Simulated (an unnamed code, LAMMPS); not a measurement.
**What do other settings change for amorphous Al2O3 (155 atoms)?**

Density of this cell: 2.85 g/cm³. The cell holds 155 atoms: 62 Al and 93 O. Cell: a = 12.259 Å, b = 12.259 Å, c = 12.259 Å, α = 90.0°, β = 90.0°, γ = 90.0°. 155 atoms (62 Al, 93 O) placed at random at 2.85 g/cm³, melted at 5000 K for 10 ps at fixed volume with the Morse and Coulomb pair potential with partial charges (Pedone, Malavasi, Menziani, Cormack and Segre, J. Phys. Chem. B 110, 11780 (2006)). Quenched from 5000 K to 300 K at 20 K/ps and fixed volume, held 5 ps, then minimised at fixed cell.

Geometry: as built.

Reference run: Kohn-Sham DFT, PBE, PAW (set soft_2), plane waves (unnamed code), cutoff 420 eV, Γ point, gaussian smearing of 0.025 eV.

| Item | Value |
| --- | --- |
| r.m.s. force component | 0.4307 eV/Å |
| pressure | 6.083 GPa |
| gap (highest filled to lowest empty level) | 2.717 eV |
| SCF cycles | 9 |
| time | 21 s on 4 threads of Intel Xeon 6975P-C (Granite Rapids), shared host |

Variants, in no order:
A. functional r2SCAN (500 eV)
B. functional PBEsol
C. basis.ecutwfc = "200 eV"

**Question.** Rank the variants by how far their forces lie from the reference's, least first.

B, A, C.

```csv
variant,"Δ force, r.m.s. (meV/Å)",share of r.m.s. force (%)
B. functional PBEsol,38.8,9.00
A. functional r2SCAN (500 eV),73.3,17.0
C. basis.ecutwfc = "200 eV",349,81.1
```

[Logs are printed without paths, hosts, clocks, repeated set-up lines and the standing remarks that a program may print on its own settings, such as how far it seeks lower states.]

[Hosts, paths, dates, database ids (printed as entryN), source tags and the programs' standing remarks are cut or masked in the printed files.]
